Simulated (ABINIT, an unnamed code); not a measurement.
Ga2O3 (R-3c), treated twice.

```
Ga O
1.0
     2.49870    1.44262    4.48355
    -2.49870    1.44262    4.48355
     0.00000   -2.88525    4.48355
Ga O
4 6
Direct
  0.85559 0.85559 0.85559
  0.64441 0.64441 0.64441
  0.14441 0.14441 0.14441
  0.35559 0.35559 0.35559
  0.75000 0.44683 0.05317
  0.44683 0.05317 0.75000
  0.05317 0.75000 0.44683
  0.25000 0.55317 0.94683
  0.94683 0.25000 0.55317
  0.55317 0.94683 0.25000
```

The cell and positions are those that the Materials Project relaxed with its own functionals (PBE, PBE+U or r2SCAN), kept fixed. This is not the form that Ga2O3 usually takes at ambient conditions.

The first (ABINIT, G0W0 on PBE, norm-conserving files, 4×4×4 mesh, 241 bands, screening to 141.5 eV, Godby-Needs plasmon pole) moved the gap on the mesh from 2.86 eV to 4.25 eV.

**Question.** What gap does the second give (ABINIT, one-shot COHSEX on PBE, norm-conserving files, 4×4×4 mesh, 241 bands, screening to 141.5 eV, static)?

5.38 eV, that is +1.12 eV from the first. The static limit lacks the factor Z and usually overshoots.

In the one-shot COHSEX run levels were corrected at 2 k points alone, so a gap called «on the mesh» is the least over those, and an edge elsewhere would be missed.

The many-body steps are scalar-relativistic: spin-orbit coupling is not in them.

Wall times in the study that this comes from, which may hold more runs than are used here (ABINIT, PBE, Ga2O3, 10 atoms, cutoff 45 Ha), all on 16 MPI ranks of Arm Neoverse V1, shared host:

| run | k-mesh | bands | screening cutoff | frequencies | wall time |
| --- | --- | --- | --- | --- | --- |
| SCF | 6×6×6 | – | – | – | 2.2 min |
| states at fixed density | 4×4×4 | 555 | – | – | 12 min |
| screening | 4×4×4 | 241 | 5.2 Ha | plasmon pole | 29 min |
| G0W0 self-energy | 4×4×4 | 241 | 5.2 Ha | plasmon pole | 76 s |
| one-shot COHSEX self-energy | 4×4×4 | 241 | 5.2 Ha | – | 18 s |

Each time is that of one step. Some steps read the files of earlier runs, which need not all be listed here.

[Paths, hosts, dates, memory and timing lines, banners, echoed tables and standing remarks are left out of the program output.]

[Logs are printed without paths, hosts, clocks, repeated set-up lines and the standing remarks that a program may print on its own settings, such as how far it seeks lower states.]

[Runs of the session that timed out or met a known fault of the program may be left out.]

[Hosts, paths, dates, database ids (printed as entryN), source tags and the programs' standing remarks are cut or masked in the printed files.]

[G0W0 gaps are taken among the corrected bands and points alone; a level outside them can change the order at an edge.]

[Where the unnamed code stands beside ABINIT at settings called matched, ABINIT's density can come from a denser mesh and the files from another edition; pairs whose starting gaps differed by over 0.03 eV were left out, so agreement reads better than it is.]
